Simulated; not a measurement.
# Angle-resolved view of the (001) face of hcp Os (6-atom slab), part 2 of 3

How far below the vacuum do the levels of the (001) face of hcp Os (6-atom slab) lie, and where along the normal do they sit? Spin–orbit coupling is left out of the bands unless a step names it.

DFT, PBEsol, plane-wave PAW, scalar-relativistic; PAW set soft_1.

So far, work function, upper face (eV): step 3 (relaxation) 5.48.

### Step 4. Bands by layer (continued)

A(k,E), middle over k along the path and E. Zero: Fermi level.

Values in eV⁻¹, 12 rows by 16 columns, each cell a mean:
```
0.50 0.49 0.49 0.95 0.66 0.71 0.68 0.71 0.66 0.52 1.38 0.78 0.49 0.36 0.41 0.43
0.26 0.51 0.52 0.85 0.73 0.53 0.67 0.58 0.59 0.95 1.24 0.49 0.55 0.50 0.21 0.24
0.38 0.29 0.61 0.86 0.94 0.80 0.69 0.74 0.77 1.38 0.67 0.61 0.57 0.60 0.54 0.41
1.16 0.59 0.36 0.75 1.21 1.11 1.19 1.17 1.33 1.01 0.66 0.97 0.94 1.03 1.19 1.17
0.37 1.10 0.99 1.16 1.62 1.81 1.62 1.72 1.75 1.33 1.29 1.22 1.05 0.93 0.56 0.35
0.63 0.82 1.31 1.14 1.72 2.59 2.40 2.53 2.26 1.48 1.56 0.75 0.56 0.61 0.83 0.63
1.92 1.71 1.40 1.52 1.38 2.01 2.94 2.58 1.45 1.27 0.59 0.59 0.65 0.82 1.09 1.89
0.75 0.85 1.10 0.89 1.41 0.91 0.25 0.46 1.47 1.34 0.89 0.49 0.40 0.61 1.09 0.78
1.47 1.41 1.20 1.50 0.78 0.13 0.09 0.10 0.31 0.97 1.12 1.23 1.19 1.20 1.21 1.40
1.98 1.16 1.08 1.10 0.26 0.07 0.05 0.06 0.10 0.30 0.55 0.62 0.68 0.62 1.09 1.95
0.84 1.57 1.34 0.54 0.75 0.12 0.05 0.07 0.42 0.91 0.95 0.69 0.54 0.91 1.36 0.91
0.11 0.14 0.54 0.48 0.51 0.76 0.27 0.53 0.74 0.47 0.74 1.44 1.55 1.45 0.53 0.11
```
Columns: k along the path (Å⁻¹) from 0 to 3.62; rows upwards: E (eV) from -7.7 to 1.19.

Peaks of A(k,E) at the labelled points: for each region the eleven nearest the zero at most, each over 6 % of that point's highest, and the highest may be left out; weight and spread sum the levels within three half widths or 0.3 eV, so near peaks share levels. Peaks of the spectral function, the first 40 of 77 rows:

```tsv
point	weight on	E (eV)	A (1/eV)	weight near the peak	rms spread of levels (eV)
K	total	-5.88	7.033	5	0.149
K	total	-5.68	6.687	6	0.248
K	total	-5.02	6.857	5	0.179
K	total	-3.56	5.738	4	0.132
K	total	-3.34	5.839	4	0.132
K	total	-2.58	8.574	4	0.031
K	total	-1.46	4.645	2	0.008
K	total	-0.88	2.595	1	0
K	total	0.4	2.626	1	0
K	total	1	5.059	2	0
K	top	-5.88	1.969	1.454	0.159
K	top	-5.68	1.907	1.799	0.268
K	top	-5.02	2.877	1.845	0.151
K	top	-3.56	1.405	0.98	0.131
K	top	-3.34	1.588	0.98	0.131
K	top	-2.58	4.074	1.945	0.031
K	top	-1.48	1.164	0.474	0.007
K	top	-0.88	0.884	0.349	0
K	top	0.4	1.079	0.417	0
K	top	1	2.32	0.988	0
K	middle	-5.86	3.098	2.088	0.13
K	middle	-5.7	2.881	2.399	0.216
K	middle	-5.28	1.3	1.51	0.309
K	middle	-4.76	2.044	0.999	0.078
K	middle	-3.58	2.935	2.039	0.131
K	middle	-3.34	2.661	2.039	0.131
K	middle	-2.62	0.441	0.11	0.02
K	middle	-1.46	2.319	1.051	0.007
K	middle	-0.9	0.829	0.301	0
K	middle	0.4	0.469	0.166	0
Γ	total	-3.36	15.31	8	0.074
Γ	total	-2.84	9.117	6	0.185
Γ	total	-2.42	9.056	6	0.176
Γ	total	-1.9	3.522	3	0.213
Γ	total	-1.22	4.879	2	0
Γ	total	-0.44	5.24	3	0.125
Γ	total	0.52	5.457	3	0.085
Γ	top	-3.36	4.331	2.34	0.083
Γ	top	-2.8	3.324	2.368	0.181
Γ	top	-2.44	3.305	2.294	0.173
```

The DOS has structure finer than the step of the table below, so its rows give means over 0.5 eV, whole bins alone (the curve runs from -12.6 to 0.975 eV). Peaks (eV: height): total -6.42: 7.15, -4.42: 7.24, -3.52: 8.41, -2.62: 11.0; Os 5d -6.42: 6.00, -5.12: 6.46, -3.52: 7.76, -2.62: 10.2; Os 6s -8.72: 0.882, -8.12: 1.09, -7.62: 1.59, -2.12: 0.656; Os 6p* -2.23: 0.407, -1.32: 0.333, -0.23: 0.304, 0.47: 0.295.

* holds the states left over by the projection beside any projected weight of its own. The DOS by E, zero at the Fermi level; means over each step; values in states/eV/cell:

```tsv
E (eV)	total	Os 5d	Os 6s	Os 6p*
-11.5	0	0	3.3e-6	0
-11.0	0.0378	6.6e-5	0.0374	3.3e-4
-10.5	0.181	8.1e-4	0.178	0.00241
-10.0	0.319	0.00556	0.307	0.00692
-9.5	0.436	0.0155	0.408	0.0122
-9.0	0.486	0.0365	0.434	0.0157
-8.5	0.731	0.0937	0.613	0.0246
-8.0	1.51	0.566	0.906	0.0398
-7.5	3.87	2.47	1.34	0.0647
-7.0	4.91	3.69	1.14	0.0802
-6.5	6.64	5.55	0.975	0.111
-6.0	4.73	4.06	0.566	0.103
-5.5	5.02	4.56	0.323	0.133
-5.0	6.43	5.94	0.315	0.176
-4.5	6.38	5.70	0.471	0.211
-4.0	4.16	3.84	0.220	0.100
-3.5	7.63	7.05	0.392	0.188
-3.0	7.23	6.75	0.303	0.179
-2.5	10.2	9.35	0.488	0.344
-2.0	8.18	7.31	0.518	0.353
-1.5	5.54	4.80	0.418	0.320
-1.0	4.55	4.03	0.249	0.261
-0.5	4.70	4.12	0.308	0.272
0.0	4.29	3.76	0.279	0.251
0.5	5.15	4.72	0.204	0.223
```

Sums over each group's atoms; a table of it gives point samples, which can step over narrow peaks. DOS of the group against E, zero at the Fermi level; 7 of 10 lines; values in states/eV:

```tsv
E (eV)	other layers: Os 5d	layer 1: Os 5d	layer 2: Os 5d	layer 3: Os 5d	middle: Os 5d	other layers: Os 6s	layer 1: Os 6s
-11.5	0	0	0	0	0	0	0
-11.0	1.3e-5	3.9e-6	9.5e-6	0	0	0.00416	7.1e-4
-10.5	3.3e-4	1.8e-4	1.5e-4	7.6e-5	7.6e-5	0.0411	0.00697
-10.0	0.00238	7.6e-4	0.00162	8.0e-4	8.0e-4	0.108	0.0231
-9.5	0.00469	0.00186	0.00283	0.00284	0.00284	0.128	0.0286
-9.0	0.00683	0.00270	0.00413	0.00520	0.00520	0.100	0.0248
-8.5	0.0248	0.00797	0.0168	0.0195	0.0195	0.184	0.0590
-8.0	0.0985	0.0258	0.0727	0.0981	0.0981	0.263	0.0782
-7.5	0.706	0.167	0.540	0.550	0.550	0.427	0.158
-7.0	1.13	0.294	0.836	0.708	0.708	0.394	0.187
-6.5	2.00	0.650	1.35	0.900	0.900	0.350	0.235
-6.0	1.31	0.465	0.848	0.578	0.578	0.189	0.115
-5.5	1.51	0.631	0.881	0.724	0.724	0.105	0.0533
-5.0	1.78	0.839	0.940	1.21	1.21	0.109	0.0706
-4.5	1.91	0.916	0.997	1.03	1.03	0.155	0.110
-4.0	1.12	0.495	0.620	0.559	0.559	0.0560	0.0426
-3.5	2.13	0.981	1.15	1.54	1.54	0.149	0.101
-3.0	2.15	1.08	1.07	0.971	0.971	0.107	0.0644
-2.5	3.57	2.35	1.21	1.21	1.21	0.155	0.101
-2.0	2.56	1.55	1.01	1.14	1.14	0.213	0.148
-1.5	1.59	0.931	0.658	0.814	0.814	0.173	0.121
-1.0	1.30	0.825	0.477	0.652	0.652	0.0844	0.0624
-0.5	1.42	0.913	0.502	0.646	0.646	0.127	0.104
0.0	1.27	0.732	0.541	0.514	0.514	0.114	0.0947
0.5	1.91	1.06	0.850	0.577	0.577	0.0766	0.0518
```

This run's widths, added to any smearing of the DOS itself: Gaussian 0.3 eV, Lorentzian 0.1 eV plus 0.08 an eV of depth. The intensity by binding energy, zero at the Fermi level; values in % of the maximum within 13 eV:

```tsv
binding energy (eV)	21.2 eV	40.8 eV	1486.7 eV	2150 eV	9251.7 eV
-1.0	1.87	1.79	1.90	1.91	1.94
-0.5	3.25	3.13	3.29	3.30	3.35
0.0	25.2	24.8	25.4	25.5	25.9
0.5	49.5	48.7	49.8	49.8	50.4
1.0	50.4	49.3	50.8	50.8	51.3
1.5	59.9	57.8	60.6	60.7	61.7
2.0	84.1	82.4	84.7	84.8	85.4
2.5	99.8	99.7	99.8	99.8	99.8
3.0	79.9	75.9	81.0	81.1	81.1
3.5	72.6	65.6	74.5	74.7	75.1
4.0	54.4	49.4	55.8	55.9	56.4
4.5	60.0	54.9	61.6	61.8	62.6
5.0	60.5	54.7	62.2	62.4	63.1
5.5	52.2	47.1	53.8	54.0	55.0
6.0	48.0	43.0	49.9	50.1	52.2
6.5	48.9	43.0	51.4	51.7	55.0
7.0	37.8	32.2	40.4	40.8	45.0
7.5	24.9	20.8	27.3	27.7	32.2
8.0	12.6	10.5	14.3	14.5	18.4
8.5	6.01	5.07	7.16	7.34	10.3
9.0	3.51	2.99	4.35	4.49	6.82
9.5	2.32	1.99	2.97	3.07	4.93
10.0	1.66	1.44	2.14	2.22	3.62
10.5	1.25	1.09	1.58	1.63	2.55
11.0	0.989	0.866	1.18	1.21	1.72
11.5	-	0.710	0.914	0.931	1.21
12.0	-	0.596	0.747	0.758	0.931
12.5	-	0.509	0.628	0.636	0.759
```

Maxima picked by a test of local sharpness, so broad peaks and shoulders can be missing; peaks within 0.45 eV of a curve's cut are left out. Valence peaks, by row:

```tsv
photon energy (eV)	binding energy (eV)	height (% of the maximum within 13 eV)	main shell	its share (%)
21.2	6.35	49.69	Os 5d	99.66
21.2	4.75	61.55	Os 5d	99.73
21.2	2.5	100	Os 5d	99.74
40.8	6.35	44.01	Os 5d	99.84
40.8	4.7	56.07	Os 5d	99.89
40.8	2.5	100	Os 5d	99.91
40.8	0.7	49.53	Os 5d	99.85
1487	6.4	52.04	Os 5d	97.21
1487	4.75	63.18	Os 5d	98.73
1487	2.5	100	Os 5d	99.01
2150	6.4	52.34	Os 5d	96.8
2150	4.75	63.36	Os 5d	98.54
2150	2.5	100	Os 5d	98.85
9252	6.4	55.41	Os 5d	89.37
9252	4.75	64.13	Os 5d	95.05
9252	2.5	100	Os 5d	96.1
9252	0.7	51.42	Os 5d	95.01
```

The planar mean, electrostatic potential oscillates, so the rows of the table below give means over windows of 2.16 Å about each position, cut where the curve ends. Its maxima inside the range that stand out by 2 % of the span (Å: eV): 9.1: -3.95, 11.3: -3.24, 13.4: -2.89, 15.5: -3.24, 17.7: -3.95. Its minima: 8.0: -25.8, 10.1: -26.5, 12.4: -26.3, 14.4: -26.3, 16.7: -26.5, 18.8: -25.8.

From the Fermi level. The planar mean, electrostatic potential by z; means over each step:

z (Å), planar mean, electrostatic potential (eV) and a bar from the least value:
```
     1.08        5.4 ##############################
     3.24        5.4 ##############################
     5.40        5.2 ##############################
     7.56      -11.7 #####
     9.72      -15.5 
    11.88      -15.0 #
    14.04      -14.8 #
    16.20      -15.1 #
    18.36      -15.0 #
    20.52        3.2 ###########################
    22.68        5.4 ##############################
    24.84        5.4 ##############################
```

Shapes are the site's partial DOS without matrix elements, which overweights lines from ligand s bands. The intensity, Os L-beta5 by emission energy less the core level's binding energy, zero at the Fermi level; read off at these points:

emission energy less the core level's binding energy (eV), intensity, Os L-beta5 (% of the unpolarised maximum) and a bar from the least value:
```
   -12.50       14.1 
   -12.00       15.9 #
   -11.50       18.1 #
   -11.00       20.7 ##
   -10.50       23.8 ###
   -10.00       27.5 #####
    -9.50       32.0 ######
    -9.00       37.3 ########
    -8.50       43.5 ##########
    -8.00       50.3 #############
    -7.50       57.7 ###############
    -7.00       65.2 ##################
    -6.50       72.5 ####################
    -6.00       79.2 #######################
    -5.50       85.2 #########################
    -5.00       90.4 ###########################
    -4.50       94.6 ############################
    -4.00       97.8 #############################
    -3.50       99.7 ##############################
    -3.22      100.0 ##############################
    -3.00       99.8 ##############################
    -2.50       97.9 #############################
    -2.00       93.8 ############################
    -1.50       87.6 ##########################
    -1.00       79.8 #######################
    -0.50       71.1 ####################
     0.00       62.0 #################
     0.50       53.2 ##############
     1.00       45.1 ###########
```

Window up to 1.0 eV. Shell moments, by row:

```tsv
element	shell	occupied states an atom	centre of occupied part (eV)	rms width of occupied part (eV)	centre up to the window's top (eV)	rms width up to the window's top (eV)
Os	6s	0.9216	-5.903	2.71	-5.654	2.931
Os	6p*	0.2621	-3.143	2.214	-2.733	2.38
Os	5d	6.817	-3.701	2.039	-3.275	2.318
```

Shapes are the site's partial DOS without matrix elements, which overweights lines from ligand s bands. Emission peaks, by row:

```tsv
line	energy (eV)	height (%)
Os L-beta5	-3.2	100
```

Recipe: projected DOS times atomic cross section and asymmetry factor (unpolarised light, 54.7° from the beam), occupied states only, Fermi edge at 77 K, a Lorentzian width of 0.1 eV growing by 0.08 eV per eV of binding energy, and a resolution of 0.3 eV. Each atom is damped by exp[−depth/(λ cos θ)], θ = 45° from the normal, λ from the universal curve. Curves are cut 10 eV under the photon energy, above any shell that the free atom's threshold puts out of reach, or at the lower edge of the window: 11.2 eV at 21.2 eV, 12.7 eV at 40.8 eV, 12.7 eV at 1486.7 eV, 12.7 eV at 2150 eV and 12.7 eV at 9251.7 eV. A star in tables and legends marks shells that hold the states left over by the projection (2.4 % of the filled ones), a stand-in for orbitals that the files don't project on. Matrix elements of the solid and inelastic losses aren't modelled, nor non-dipole terms, which matter above 3 keV.

How the area divides among the shells (%):

```tsv
shell	21.2 eV	40.8 eV	1486.7 eV	2150 eV	9251.7 eV
Os 6s	0.2	0.1	1.9	2.2	7.6
Os 5d	99.6	99.9	97.9	97.6	91.8
```

Regions along c: top from 15.6 to 22.7 Å, middle from 11.2 to 15.6 Å.

States with weight above 0.08 nearest the zero at K of the zone, within the window kept, -8.0 to 1.3 eV (levels that the program groups as degenerate share a row):

```tsv
E (eV)	weight, total	weight, top	weight, middle
-3.59	2.00	0.45	1.11
-3.32	2.00	0.53	0.93
-2.62	1.00	0.47	0.06
-2.59	1.00	0.48	0.05
-2.55	2.00	1.00	0.00
-1.48	1.00	0.34	0.31
-1.46	1.00	0.13	0.74
-0.89	1.00	0.35	0.30
0.39	1.00	0.42	0.17
1.00	2.00	0.99	0.02
```

States with weight above 0.08 nearest the zero at Γ of the zone, within the window kept, -8.0 to 1.3 eV (levels that the program groups as degenerate share a row):

```tsv
E (eV)	weight, total	weight, top	weight, middle
-2.79	1.00	0.39	0.22
-2.71	1.00	0.49	0.02
-2.46	2.00	0.85	0.31
-2.34	2.00	0.57	0.86
-1.89	1.00	0.33	0.35
-1.23	2.00	0.53	0.95
-0.45	2.00	0.81	0.37
-0.18	1.00	0.47	0.07
0.36	1.00	0.40	0.20
0.54	2.00	0.64	0.71
```

States with weight above 0.08 nearest the zero at M of the zone, within the window kept, -8.0 to 1.3 eV (levels that the program groups as degenerate share a row):

```tsv
E (eV)	weight, total	weight, top	weight, middle
-3.04	1.00	0.38	0.24
-2.95	1.00	0.43	0.13
-2.05	1.00	0.41	0.17
-1.92	1.00	0.21	0.58
-1.72	1.00	0.29	0.41
-1.35	1.00	0.33	0.35
-0.86	1.00	0.34	0.33
-0.19	1.00	0.30	0.41
0.40	1.00	0.41	0.17
1.03	1.00	0.38	0.24
```

The largest force component on a free atom is 0.047 eV/Å, a little over the usual target of 0.03 eV/Å. The work function differs by 0.03 eV from that of the relaxation's coarser mesh, a measure of the mesh error. At the Fermi level the DOS is 4.05 states/eV a cell, and on the broadened curves Os 5d holds 86 % of the total there.

### Step 5. Z+1 stand-in on atom 1

System of this step: IrOs23. The cell holds 24 atoms: 1 Ir and 23 Os. Its edges and angles: a = 5.468 Å, b = 5.468 Å, c = 26.799 Å, α = 90.0°, β = 90.0°, γ = 120.0°. It derives from Os. Regions: L1, 4 atoms (1 Ir and 3 Os); L2, 4 atoms (4 Os); L3, 4 atoms (4 Os); mid, 4 atoms (4 Os); rest, 8 atoms (8 Os). Vacuum lies along c.

An atom with a screened core hole acts much like the next element, so total energies with that element on different sites give core-level shifts. The cell is repeated 2×2×1 to part the stand-in from its images.

The input, input.yaml:

```yaml
crystal:
  lattice:
    - [5.4682, 0.0, 0.0]
    - [-2.7341, 4.735600113, 0.0]
    - [0.0, 0.0, 26.79925]
  atoms:
    - { symbol: Ir, position: [0.3333333333, 0.1666666667, 0.6978349406] }
    - { symbol: Os, position: [0.3333333333, 0.6666666667, 0.6978349406] }
    - { symbol: Os, position: [0.8333333333, 0.1666666667, 0.6978349406] }
    - { symbol: Os, position: [0.8333333333, 0.6666666667, 0.6978349406] }
    - { symbol: Os, position: [0.1666666667, 0.3333333333, 0.6205424063] }
    - { symbol: Os, position: [0.1666666667, 0.8333333333, 0.6205424063] }
    - { symbol: Os, position: [0.6666666667, 0.3333333333, 0.6205424063] }
    - { symbol: Os, position: [0.6666666667, 0.8333333333, 0.6205424063] }
    - { symbol: Os, position: [0.3333333333, 0.1666666667, 0.540296837] }
    - { symbol: Os, position: [0.3333333333, 0.6666666667, 0.540296837] }
    - { symbol: Os, position: [0.8333333333, 0.1666666667, 0.540296837] }
    - { symbol: Os, position: [0.8333333333, 0.6666666667, 0.540296837] }
    - { symbol: Os, position: [0.1666666667, 0.3333333333, 0.459703163] }
    - { symbol: Os, position: [0.1666666667, 0.8333333333, 0.459703163] }
    - { symbol: Os, position: [0.6666666667, 0.3333333333, 0.459703163] }
    - { symbol: Os, position: [0.6666666667, 0.8333333333, 0.459703163] }
    - { symbol: Os, position: [0.3333333333, 0.1666666667, 0.3794575937] }
    - { symbol: Os, position: [0.3333333333, 0.6666666667, 0.3794575937] }
    - { symbol: Os, position: [0.8333333333, 0.1666666667, 0.3794575937] }
    - { symbol: Os, position: [0.8333333333, 0.6666666667, 0.3794575937] }
    - { symbol: Os, position: [0.1666666667, 0.3333333333, 0.3021650594] }
    - { symbol: Os, position: [0.1666666667, 0.8333333333, 0.3021650594] }
    - { symbol: Os, position: [0.6666666667, 0.3333333333, 0.3021650594] }
    - { symbol: Os, position: [0.6666666667, 0.8333333333, 0.3021650594] }
kpoints:
  mp_grid: { grid: [12, 12, 1] }
scf:
  occupations: { method: fermi_dirac, width: 0.05 }
  n_extra_bands: 10
hamiltonian:
  xc: pbesol
  pseudopotentials: { kind: paw, paw: { folder: soft_1 }, xc_functional: pbe }
output:
  forces: true
  write_potential: true
  volumetric_format: []
efield:
  axis: 3
  dipole_correction: true
```

Launch:

```sh
$ dft run input.yaml --threads 8 --pin off --max-ram 22528MiB --backend cpu --events-out ev --progress --plain --runs-dir out
```

Numbers of over 12 decimals in the logs are rounded to 6 here.

Output:

```text
[...]
Crystal: 24 atoms, lattice volume = 693.972 Å³
Basis set: ecut = 420 eV, 13487 PW (Γ), exchange–correlation on 80×80×360 points (8 copies of the dense FFT grid, shifted against one another)
Bands: 203, of which v1, the nominal top of the filled ones, is band 193 counted from 1 (192 counted from 0)
Symmetry: 6 space group operations
[...]
k-points: 19 of 144 (time reversal used)
[...]
SCF iter   1: F=—  HF=-270599.649536 eV  |F-HF|=—  |Δ(HF+E_count)|=         —  Δρ=4.52e-2  dr2=3.55e1  ethr=3.10e-3  p=0.000 e·Å  D=9.96e-8 V/Å  ΔV_dip=-0.00 eV  dr2_dipole=3.13e-1  V_vac-E_F(+/−)=6.90/6.90 eV  ⟨swp⟩=8.5  Hψ=18490  notcnv=0
efield: sawtooth ramp at fractional position 0.9500 (placed from the atoms, in the widest stretch of the axis that holds none; the zero of the levels goes with the place), width 0.1000; the density the first Hamiltonian is built on has a dipole p = 0.000 e·Å; the dipole correction subtracts the counter field D = 9.96e-8 V/Å, which shifts the + side's vacuum level by -0.00 eV against the − side's; the planar-averaged density in the ramp window peaks in size at 4.2e-6 e/Å³
[...]
SCF iter   2: F=—  HF=-270598.209699 eV  |F-HF|=—  |Δ(HF+E_count)|=    1.44e0  Δρ=3.69e-2  dr2=1.48e1  ethr=3.10e-3  p=0.007 e·Å  D=1.74e-3 V/Å  ΔV_dip=-0.05 eV  dr2_dipole=3.04e-1  V_vac-E_F(+/−)=5.66/5.71 eV  ⟨swp⟩=3.2  Hψ=10562  notcnv=0
[...]
SCF iter  11: F=-270593.582437 eV  HF=-270593.582436 eV  |F-HF|=4.76e-8  |Δ(HF+E_count)|=   1.11e-7  Δρ=1.20e-6  dr2=1.26e-8  ethr=2.60e-11  p=-0.003 e·Å  D=-7.05e-4 V/Å  ΔV_dip=0.02 eV  dr2_dipole=3.17e-10  V_vac-E_F(+/−)=5.45/5.43 eV  ⟨swp⟩=15.4  Hψ=36284  notcnv=0
SCF 1 converged in 11 iterations: F = -270593.582437 eV  dr2 = 1.26e-8
[...]
SCF converged after 11 iterations
Free energy (F): -270593.582437 eV
[...]
Internal energy: -270593.448466 eV  (E = F + TS)
E sigma→0 (E₀):  -270593.515451 eV
Entropy (-TS):   -0.133970 eV (-5.582 meV/atom)
Fermi energy:    9.759393 eV
Dipole field:    D = -0.000693 V/Å  (p = -0.002656 e·Å, saw-weighted, corrected)
Work function:   Φ+ = 5.4526 eV   Φ− = 5.4341 eV
Levels:          The Fermi level and band energies are counted from a zero that moves with the ramp; work functions are not
[...]
--- Forces (eV/Å), atoms counted from 1 ---
  atom   1  Ir     0.00000000    -0.00000000     0.58250947
  atom   2  Os    -0.06218379    -0.03590183    -0.04329859
  atom   3  Os     0.00000000     0.07180366    -0.04329859
  atom   4  Os     0.06218379    -0.03590183    -0.04329859
  atom   5  Os    -0.02657101     0.01534078    -0.26896864
  atom   6  Os     0.00000000    -0.03068156    -0.26896864
  atom   7  Os     0.02657101     0.01534078    -0.26896864
  atom   8  Os     0.00000000     0.00000000    -0.05651763
  atom   9  Os    -0.00000000    -0.00000000     0.35427100
  atom  10  Os    -0.08282725    -0.04782033     0.43453285
  atom  11  Os    -0.00000000     0.09564067     0.43453285
  atom  12  Os     0.08282725    -0.04782033     0.43453285
  atom  13  Os     0.01123691    -0.00648763    -0.32920254
  atom  14  Os     0.00000000     0.01297526    -0.32920254
  atom  15  Os    -0.01123691    -0.00648763    -0.32920254
  atom  16  Os    -0.00000000     0.00000000    -0.23091268
  atom  17  Os     0.00000000    -0.00000000    -0.02083156
  atom  18  Os     0.00070736     0.00040840    -0.08123010
  atom  19  Os    -0.00000000    -0.00081679    -0.08123010
  atom  20  Os    -0.00070736     0.00040840    -0.08123010
  atom  21  Os    -0.01195858     0.00690429     0.05562182
  atom  22  Os     0.00000000    -0.01380858     0.05562182
  atom  23  Os     0.01195858     0.00690429     0.05562182
  atom  24  Os     0.00000000     0.00000000     0.06905321
  max |Σ_I F_I| component: 6.38e-5 eV/Å
--- Band table (eV; the first three rows and the last of 19) ---
  k-point 0: bands = [... 189 lower, 10.2178, 10.7158, 10.7395, 10.7395, 10.8987, 10.8987, 11.0170, 11.0740, ... 6 higher]
  k-point 1: bands = [... 189 lower, 10.2617, 10.3923, 10.3984, 10.4904, 10.8591, 10.8728, 10.9647, 11.0599, ... 6 higher]
  k-point 2: bands = [... 189 lower, 9.7268, 9.8341, 10.1446, 10.3606, 10.6886, 10.6974, 10.7704, 10.9354, ... 6 higher]
  k-point 18: bands = [... 189 lower, 9.2070, 9.3563, 9.3656, 9.3701, 9.8146, 9.8326, 9.8749, 10.0709, ... 6 higher]
```

Wall time 89 s (8 threads of Arm Neoverse V1, shared host); peak memory 6.2 GiB; 12 min of CPU time.

Numbers from this step:

- free energy: -270593.5824 eV
- energy at zero smearing: -270593.5155 eV
- smearing term TS: 0.1340 eV
- Fermi energy: 9.759 eV
- symmetry operations: 6

[end of part 2 of 3]

[Logs are printed without paths, hosts, clocks, repeated set-up lines and the standing remarks that a program may print on its own settings, such as how far it seeks lower states.]

[Hosts, paths, dates, database ids (printed as entryN), source tags and the programs' standing remarks are cut or masked in the printed files.]

[Maps of the electrostatic potential energy from the program leave out the sawtooth potential of an applied field or a dipole correction, so their vacuum need not be flat; work functions include it.]
